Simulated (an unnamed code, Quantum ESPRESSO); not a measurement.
# BN (P6_3mc): modes at Γ and the response to a field, part 2 of 4

Aim: the zone-centre modes of BN (P6_3mc).

Quantum ESPRESSO 7.5; DFT PBE, scalar-relativistic, plane waves, PseudoDojo norm-conserving pseudopotentials.

So far. Step 2 (A probe with smearing): A gap of 5.3 eV opens on this mesh, so the crystal is taken as an insulator; the start stands at -1.2 GPa. Step 4 (Ground state): The cell stands at -0.026 GPa, close enough for phonons. The relaxed cell has a = 2.552, c = 4.220 Å (conventional setting).

**5. Linear response at Γ**

At q = 0 one unit cell holds all displacements; symmetry groups them into irreducible representations that are solved one by one. The response to a field gives ε∞ and the Born charges, which polar modes need.

Contents of ph.in:

```
phonons
&inputph
   prefix = 'x'
   outdir = './tmp'
   fildyn = 'g.dyn'
   tr2_ph = 1.0d-18
   epsil = .true.
/
0.000000000 0.000000000 0.000000000
```

Run with:

```
$ OMP_NUM_THREADS=1 mpirun -n 4 ph.x -nk 4 -in ph.in > ph.out
```

Output:

```text
[banners, grids, parts of the stress and lines that vanish by symmetry left out]
[banner, memory and clock lines left out]
Program PHONON v.7.5

     ./tmp/x.save/

     IMPORTANT: XC functional enforced from input :
     Exchange-correlation= PBE
                           (   1   4   3   4   0   0   0)
     Any further DFT definition will be discarded
     Please, verify this is what you really want

     G-vector sticks info

     Reading collected, re-writing distributed wavefunctions in ./tmp/

     Number and degeneracy of irreps per q-point
       N         xq(1)         xq(2)         xq(3)   N irreps
       1   0.000000000   0.000000000   0.000000000       8
        1   1   1   1   2   2   2   2

     Calculation of q =    0.0000000   0.0000000   0.0000000

     phonons

     bravais-lattice index     =            0
     lattice parameter (alat)  =       4.8226  a.u.
     unit-cell volume          =     160.6219 (a.u.)^3
     number of atoms/cell      =            4
     number of atomic types    =            2
     kinetic-energy cut-off    =      72.0000  Ry
     charge density cut-off    =     288.0000  Ry
     convergence threshold     =      1.0E-18
     beta                      =       0.7000
     number of iterations used =            4
     Exchange-correlation= PBE
                           (   1   4   3   4   0   0   0)

     celldm(1)=    4.82256  celldm(2)=    0.00000  celldm(3)=    0.00000
     celldm(4)=    0.00000  celldm(5)=    0.00000  celldm(6)=    0.00000

     crystal axes: (cart. coord. in units of alat)
               a(1) = (  1.0000  0.0000  0.0000 )
               a(2) = ( -0.5000  0.8660  0.0000 )
               a(3) = (  0.0000  0.0000  1.6536 )

     reciprocal axes: (cart. coord. in units 2 pi/alat)
               b(1) = (  1.0000  0.5774 -0.0000 )
               b(2) = (  0.0000  1.1547  0.0000 )
               b(3) = (  0.0000 -0.0000  0.6047 )

     Atoms inside the unit cell:

     Cartesian axes

     site n.  atom      mass           positions (alat units)
        1  B      10.8100   tau(    1) = (    0.50000    0.28868    1.65329  )
        2  B      10.8100   tau(    2) = (   -0.00000    0.57735    0.82647  )
        3  N      14.0070   tau(    3) = (    0.50000    0.28868    1.03387  )
        4  N      14.0070   tau(    4) = (   -0.00000    0.57735    0.20705  )

     Computing dynamical matrix for
                    q = (   0.0000000   0.0000000   0.0000000 )

     13 Sym.Ops. (with q -> -q+G )

     G cutoff =  169.6635  (  13225 G-vectors)     FFT grid: ( 27, 27, 48)
     number of k points=    48
                       cart. coord. in units 2pi/alat
        k(    1) = (   0.0000000   0.0000000   0.0000000), wk =   0.0041152
        k(    2) = (   0.0000000   0.0000000   0.1007878), wk =   0.0082305
        k(    3) = (   0.0000000   0.0000000   0.2015756), wk =   0.0082305
        [... further k-points left out ...]

     PseudoPot. # 1 for B  read from file:
     ./pseudo/B.upf
     Pseudo is Norm-conserving + core correction, Zval =  3.0
     Using radial grid of 1534 points,  4 beta functions with:
                l(1) =   0
                l(2) =   0
                l(3) =   1
                l(4) =   1

     PseudoPot. # 2 for N  read from file:
     ./pseudo/N.upf
     Pseudo is Norm-conserving + core correction, Zval =  5.0
     Using radial grid of 1058 points,  4 beta functions with:
                l(1) =   0
                l(2) =   0
                l(3) =   1
                l(4) =   1

     Mode symmetry, C_6v (6mm)  point group:

     Electric field:
     Dielectric constant
     Born effective charges as d Force / d E

     Atomic displacements:
     There are    8 irreducible representations

     Representation     1      1 modes -  To be done

     Representation     2      1 modes -  To be done

     Representation     3      1 modes -  To be done

     Representation     4      1 modes -  To be done

     Representation     5      2 modes -  To be done

     Representation     6      2 modes -  To be done

     Representation     7      2 modes -  To be done

     Representation     8      2 modes -  To be done

     Alpha used in Ewald sum =   2.8000

     Electric Fields Calculation

      thresh= 1.000E-02 alpha_mix =  0.700 |ddv_scf|^2 =  3.924E-08

      thresh= 1.981E-05 alpha_mix =  0.700 |ddv_scf|^2 =  1.025E-09

      thresh= 3.202E-06 alpha_mix =  0.700 |ddv_scf|^2 =  9.761E-11

      thresh= 9.880E-07 alpha_mix =  0.700 |ddv_scf|^2 =  1.125E-11

      thresh= 3.354E-07 alpha_mix =  0.700 |ddv_scf|^2 =  1.671E-13

      thresh= 4.087E-08 alpha_mix =  0.700 |ddv_scf|^2 =  4.142E-16

      thresh= 2.035E-09 alpha_mix =  0.700 |ddv_scf|^2 =  2.647E-17

      thresh= 5.145E-10 alpha_mix =  0.700 |ddv_scf|^2 =  3.999E-19

     End of electric fields calculation

          Dielectric constant in cartesian axis

          (       4.507068043       0.000000000       0.000000000 )
          (      -0.000000000       4.507068042      -0.000000000 )
          (       0.000000000      -0.000000000       4.662533340 )

          Effective charges (d Force / dE) in cartesian axis without acoustic sum rule applied (asr)

           atom    1  B     Mean Z*:        1.87830
      Ex  (        1.84553        0.00000        0.00000 )
      Ey  (       -0.00000        1.84553        0.00000 )
      Ez  (        0.00000       -0.00000        1.94384 )
           atom    2  B     Mean Z*:        1.87830
      Ex  (        1.84553        0.00000        0.00000 )
      Ey  (        0.00000        1.84553       -0.00000 )
      Ez  (       -0.00000        0.00000        1.94384 )
           atom    3  N     Mean Z*:       -1.87905
      Ex  (       -1.84678        0.00000        0.00000 )
      Ey  (        0.00000       -1.84678        0.00000 )
      Ez  (        0.00000        0.00000       -1.94358 )
           atom    4  N     Mean Z*:       -1.87905
      Ex  (       -1.84678        0.00000       -0.00000 )
      Ey  (        0.00000       -1.84678        0.00000 )
      Ez  (        0.00000       -0.00000       -1.94358 )

          Effective charges Sum: Mean:       -0.00149
             -0.00250        0.00000       -0.00000
              0.00000       -0.00249        0.00000
              0.00000        0.00000        0.00051

          Effective charges (d Force / dE) in cartesian axis with asr applied:
           atom    1  B     Mean Z*:        1.87867
      E*x (        1.84615       -0.00000        0.00000 )
      E*y (       -0.00000        1.84615        0.00000 )
      E*z (        0.00000       -0.00000        1.94371 )
           atom    2  B     Mean Z*:        1.87867
      E*x (        1.84615       -0.00000        0.00000 )
      E*y (       -0.00000        1.84615       -0.00000 )
      E*z (       -0.00000        0.00000        1.94371 )
           atom    3  N     Mean Z*:       -1.87867
      E*x (       -1.84615        0.00000       -0.00000 )
      E*y (        0.00000       -1.84615       -0.00000 )
      E*z (        0.00000        0.00000       -1.94371 )
           atom    4  N     Mean Z*:       -1.87867
      E*x (       -1.84615       -0.00000       -0.00000 )
      E*y (       -0.00000       -1.84615        0.00000 )
      E*z (        0.00000       -0.00000       -1.94371 )

     Representation #   1 mode #   1

     Self-consistent Calculation

      thresh= 1.000E-02 alpha_mix =  0.700 |ddv_scf|^2 =  2.863E-06

      thresh= 1.692E-04 alpha_mix =  0.700 |ddv_scf|^2 =  1.334E-08

      thresh= 1.155E-05 alpha_mix =  0.700 |ddv_scf|^2 =  2.338E-09

      thresh= 4.836E-06 alpha_mix =  0.700 |ddv_scf|^2 =  4.854E-10

      thresh= 2.203E-06 alpha_mix =  0.700 |ddv_scf|^2 =  1.094E-12

      thresh= 1.046E-07 alpha_mix =  0.700 |ddv_scf|^2 =  1.802E-14

[...]
End of self-consistent calculation

     Convergence has been achieved

     Representation #   2 mode #   2

     Self-consistent Calculation

[...]
End of self-consistent calculation

     Convergence has been achieved

     Representation #   3 mode #   3

     Self-consistent Calculation

[...]
End of self-consistent calculation

     Convergence has been achieved

     Representation #   4 mode #   4

     Self-consistent Calculation

[...]
End of self-consistent calculation

     Convergence has been achieved

     Representation #   5 modes #   5   6

     Self-consistent Calculation

[...]
End of self-consistent calculation

     Convergence has been achieved

     Representation #   6 modes #   7   8

     Self-consistent Calculation

[...]
End of self-consistent calculation

     Convergence has been achieved

     Representation #   7 modes #   9  10

     Self-consistent Calculation

[...]
End of self-consistent calculation

     Convergence has been achieved

     Representation #   8 modes #  11  12

     Self-consistent Calculation

[...]
thresh= 9.486E-05 alpha_mix =  0.700 |ddv_scf|^2 =  3.315E-09

      thresh= 5.758E-06 alpha_mix =  0.700 |ddv_scf|^2 =  2.129E-10

      thresh= 1.459E-06 alpha_mix =  0.700 |ddv_scf|^2 =  7.051E-13

      thresh= 8.397E-08 alpha_mix =  0.700 |ddv_scf|^2 =  9.249E-15

      thresh= 9.617E-09 alpha_mix =  0.700 |ddv_scf|^2 =  6.926E-17

      thresh= 8.322E-10 alpha_mix =  0.700 |ddv_scf|^2 =  3.666E-18

      thresh= 1.915E-10 alpha_mix =  0.700 |ddv_scf|^2 =  2.749E-20

     End of self-consistent calculation

     Convergence has been achieved

     Number of q in the star =    1
     List of q in the star:
          1   0.000000000   0.000000000   0.000000000

          Dielectric constant in cartesian axis

          (       4.507068043       0.000000000       0.000000000 )
          (      -0.000000000       4.507068042      -0.000000000 )
          (       0.000000000      -0.000000000       4.662533340 )

          Effective charges (d Force / dE) in cartesian axis without acoustic sum rule applied (asr)

           atom    1  B     Mean Z*:        1.87830
      Ex  (        1.84553        0.00000        0.00000 )
      Ey  (       -0.00000        1.84553        0.00000 )
      Ez  (        0.00000       -0.00000        1.94384 )
           atom    2  B     Mean Z*:        1.87830
      Ex  (        1.84553        0.00000        0.00000 )
      Ey  (        0.00000        1.84553       -0.00000 )
      Ez  (       -0.00000        0.00000        1.94384 )
           atom    3  N     Mean Z*:       -1.87905
      Ex  (       -1.84678        0.00000        0.00000 )
      Ey  (        0.00000       -1.84678        0.00000 )
      Ez  (        0.00000        0.00000       -1.94358 )
           atom    4  N     Mean Z*:       -1.87905
      Ex  (       -1.84678        0.00000       -0.00000 )
      Ey  (        0.00000       -1.84678        0.00000 )
      Ez  (        0.00000       -0.00000       -1.94358 )

          Effective charges Sum: Mean:       -0.00149
             -0.00250        0.00000       -0.00000
              0.00000       -0.00249        0.00000
              0.00000        0.00000        0.00051

          Effective charges (d Force / dE) in cartesian axis with asr applied:
           atom    1  B     Mean Z*:        1.87867
      E*x (        1.84615       -0.00000        0.00000 )
      E*y (       -0.00000        1.84615        0.00000 )
      E*z (        0.00000       -0.00000        1.94371 )
           atom    2  B     Mean Z*:        1.87867
      E*x (        1.84615       -0.00000        0.00000 )
      E*y (       -0.00000        1.84615       -0.00000 )
      E*z (       -0.00000        0.00000        1.94371 )
           atom    3  N     Mean Z*:       -1.87867
      E*x (       -1.84615        0.00000       -0.00000 )
      E*y (        0.00000       -1.84615       -0.00000 )
      E*z (        0.00000        0.00000       -1.94371 )
           atom    4  N     Mean Z*:       -1.87867
      E*x (       -1.84615       -0.00000       -0.00000 )
      E*y (       -0.00000       -1.84615        0.00000 )
      E*z (        0.00000       -0.00000       -1.94371 )

     Diagonalizing the dynamical matrix

     q = (    0.000000000   0.000000000   0.000000000 )

 **************************************************************************
     freq (    1) =      -0.016794 [THz] =      -0.560175 [cm-1]
     freq (    2) =       0.114044 [THz] =       3.804112 [cm-1]
     freq (    3) =       0.114044 [THz] =       3.804112 [cm-1]
     freq (    4) =      14.211087 [THz] =     474.030827 [cm-1]
     freq (    5) =      14.211087 [THz] =     474.030827 [cm-1]
     freq (    6) =      28.358589 [THz] =     945.940718 [cm-1]
     freq (    7) =      28.358589 [THz] =     945.940718 [cm-1]
     freq (    8) =      28.669987 [THz] =     956.327824 [cm-1]
     freq (    9) =      30.339141 [THz] =    1012.004812 [cm-1]
     freq (   10) =      31.353214 [THz] =    1045.830660 [cm-1]
     freq (   11) =      31.353214 [THz] =    1045.830660 [cm-1]
     freq (   12) =      33.426310 [THz] =    1114.981688 [cm-1]
 **************************************************************************

     Mode symmetry, C_6v (6mm)  point group:

     freq (   1-   1) =         -0.6  [cm-1]   --> A_1             I+R
     freq (   2-   3) =          3.8  [cm-1]   --> E_1             I+R
     freq (   4-   5) =        474.0  [cm-1]   --> E_2             R
     freq (   6-   7) =        945.9  [cm-1]   --> E_2             R
     freq (   8-   8) =        956.3  [cm-1]   --> B_1
     freq (   9-   9) =       1012.0  [cm-1]   --> A_1             I+R
     freq (  10-  11) =       1045.8  [cm-1]   --> E_1             I+R
     freq (  12-  12) =       1115.0  [cm-1]   --> B_1
```

Numbers from this step:

```yaml
miss_of_the_charge_sum_rule: 0.002500 e
largest_acoustic_frequency_at_the_zone_centre_before_the_sum_rule: 3.8 cm⁻¹
highest_optical_zone_centre_mode_no_lo_to_term: 1115 cm⁻¹
lowest_optical_zone_centre_mode: 474.0 cm⁻¹
mean_high_frequency_dielectric_constant: 4.559
largest_born_charge_in_size_third_of_the_trace: 1.879 e
```

Born charge (rows field, columns displacement), before the sum rule (e), principal values of the symmetric part by kind of site:

```tsv
atom	atoms with these values	low	middle	high	mean
B1	2	1.85	1.85	1.94	1.88
N3	2	-1.94	-1.85	-1.85	-1.88
```

In full for B1:

```
1.85 0.00 0.00
0.00 1.85 0.00
0.00 0.00 1.94
```

High-frequency dielectric tensor:

```
4.51 0.00 0.00
0.00 4.51 0.00
0.00 0.00 4.66
```

The acoustic modes at Γ come out as far as 3.8 cm⁻¹ from zero, where they should vanish, a small numerical error; the Born charges miss their sum rule by 0.0025 e, which is good.

**6. Modes with the sum rule**

A rigid shift of the crystal must cost nothing, but grids and finite bases break this; the acoustic sum rule is imposed before the matrix is diagonalised again. With Born charges the intensities follow, and the static dielectric tensor.

Contents of dynmat.in:

```
&input
   fildyn = 'g.dyn'
   asr = 'simple'
   fileig = 'dynmat.eig'
   lperm = .true.
/
```

Run with:

```
$ dynmat.x -in dynmat.in > dynmat.out
```

Output:

```text
[banner, memory and clock lines left out]
Program DYNMAT v.7.5

     Reading Dynamical Matrix from file g.dyn
     ...Force constants read
     ...epsilon and Z* read
     A direction for q was not specified:TO-LO splitting will be absent

     Polarizability (A^3 units)
     multiply by 0.457394 for Clausius-Mossotti correction
         6.642669   -0.000000    0.000000
         0.000000    6.642669   -0.000000
         0.000000   -0.000000    6.937132

     IR activities are in (D/A)^2/amu units

# mode   [cm-1]    [THz]      IR
    1     -0.00   -0.0000    0.0000
    2     -0.00   -0.0000    0.0000
    3      0.00    0.0000    0.0000
    4    474.01   14.2106    0.0000
    5    474.01   14.2106    0.0000
    6    945.93   28.3584    0.0000
    7    945.93   28.3584    0.0000
    8    956.33   28.6700    0.0000
    9   1012.00   30.3391   28.5719
   10   1045.83   31.3530   25.7759
   11   1045.83   31.3530   25.7759
   12   1114.98   33.4263    0.0000

Electronic dielectric permittivity tensor (relative, adimensional)
         4.507068   -0.000000    0.000000
         0.000000    4.507068   -0.000000
         0.000000   -0.000000    4.662533

 ... with zone-center polar mode contributions
         6.618807   -0.000000    0.000000
        -0.000000    6.618807   -0.000000
         0.000000   -0.000000    7.162416

92 [cm-1]
[end of the log left out, with the tail of the file of modes that dynmat.x writes under the same name]
```

Read from the output:

```yaml
mean_static_dielectric_constant: 6.8
```

Unit eigenvectors of the mass-weighted matrix after the sum rule; no LO-TO term. Modes at Γ, with each element's share of the kinetic energy:

```tsv
mode	frequency (cm⁻¹)	symmetry	B %	N %
1	0.0	acoustic	44	56
2	0.0	acoustic	44	56
3	0.0	acoustic	44	56
4	474.0	E2	40	60
5	474.0	E2	40	60
6	945.9	E2	60	40
7	945.9	E2	60	40
8	956.3	B1	25	75
9	1012.0	A1	56	44
10	1045.8	E1	56	44
11	1045.8	E1	56	44
12	1115.0	B1	75	25
```

Displacements in mode 5 (474.0 cm⁻¹), the largest set to 1:
```
B1   0.24 -0.93  0.00
B2  -0.24  0.93  0.00
N3  -0.26  1.00  0.00
N4   0.26 -1.00  0.00
```

Displacements in mode 12 (1115.0 cm⁻¹), the largest set to 1:
```
B1   0.00  0.00  1.00
B2   0.00  0.00 -1.00
N3   0.00  0.00  0.51
N4   0.00  0.00 -0.51
```

Degenerate modes summed, no LO-TO term. Infrared lines, with heights relative to the strongest:

```tsv
position (cm⁻¹)	lines merged	label	IR intensity, relative
474	2	E2	0.0
946	2	E2	0.0
956	1	B1	0.0
1012	1	A1	55
1046	2	E1	100
1115	1	B1	0.0
```

Static dielectric tensor (ions relaxed, fixed cell):

```
6.62 0.00 0.00
0.00 6.62 0.00
0.00 0.00 7.16
```

The rule moves no optical mode by more than 0.1 cm⁻¹.

**7. Sum rules set otherwise: a sum rule for molecules or wires on a crystal**

This rule also removes rotations, which suits molecules and not a crystal; it is tried to see the harm.

Contents of dynmat.in:

```
&input
   fildyn = 'g.dyn'
   asr = 'zero-dim'
   fileig = 'dynmat.eig'
   lperm = .true.
/
```

Run with:

```
$ dynmat.x -in dynmat.in > dynmat.out
```

Output:

```text
[banner, memory and clock lines left out]
Program DYNMAT v.7.5

     Reading Dynamical Matrix from file g.dyn
     ...Force constants read
     ...epsilon and Z* read
     Acoustic Sum Rule: || Z*(ASR) - Z*(orig)|| =    4.167464E+00
     Acoustic Sum Rule: ||dyn(ASR) - dyn(orig)||=    1.623581E+00
     A direction for q was not specified:TO-LO splitting will be absent

     Polarizability (A^3 units)
     multiply by 0.457394 for Clausius-Mossotti correction
         6.642669   -0.000000    0.000000
         0.000000    6.642669   -0.000000
         0.000000   -0.000000    6.937132

     IR activities are in (D/A)^2/amu units

# mode   [cm-1]    [THz]      IR
    1     -0.00   -0.0000    0.0000
    2     -0.00   -0.0000    0.0000
    3     -0.00   -0.0000    0.0000
    4     -0.00   -0.0000    0.0000
    5      0.00    0.0000    0.0000
    6      0.00    0.0000    0.0000
    7    476.41   14.2824    0.0031
    8    478.80   14.3540    0.0000
    9    957.96   28.7188    0.0050
   10   1005.47   30.1432   12.6612
   11   1012.00   30.3391   28.5719
   12   1091.81   32.7316    6.0457

Electronic dielectric permittivity tensor (relative, adimensional)
         4.507068   -0.000000    0.000000
         0.000000    4.507068   -0.000000
         0.000000   -0.000000    4.662533

 ... with zone-center polar mode contributions
         5.690871   -0.683469    0.000000
        -0.683469    4.901669   -0.000000
         0.000000   -0.000000    7.162417

[end of the log left out, with the tail of the file of modes that dynmat.x writes under the same name]
```

The run ended normally, but on settings that are not sound.

The fault: a sum rule for molecules or wires on a crystal; 3 optical modes are projected out to zero frequency, as if they were rotations, and the static dielectric tensor is spoilt.

For a crystal the rule has to be 'simple' or 'crystal'.

Zone-centre frequencies as printed; negative means imaginary. Modes:

```tsv
mode	frequency (cm⁻¹)
1	0
2	0
3	0
4	0
5	0
6	0
7	476.4
8	478.8
9	958
10	1005
11	1012
12	1092
```

(Continued in part 3 of 4.)

[Host names and launcher messages were left out of these logs when they were recorded.]

[Logs are printed without paths, hosts, clocks, repeated set-up lines and the standing remarks that a program may print on its own settings, such as how far it seeks lower states.]

[Hosts, paths, dates, database ids (printed as entryN), source tags and the programs' standing remarks are cut or masked in the printed files.]
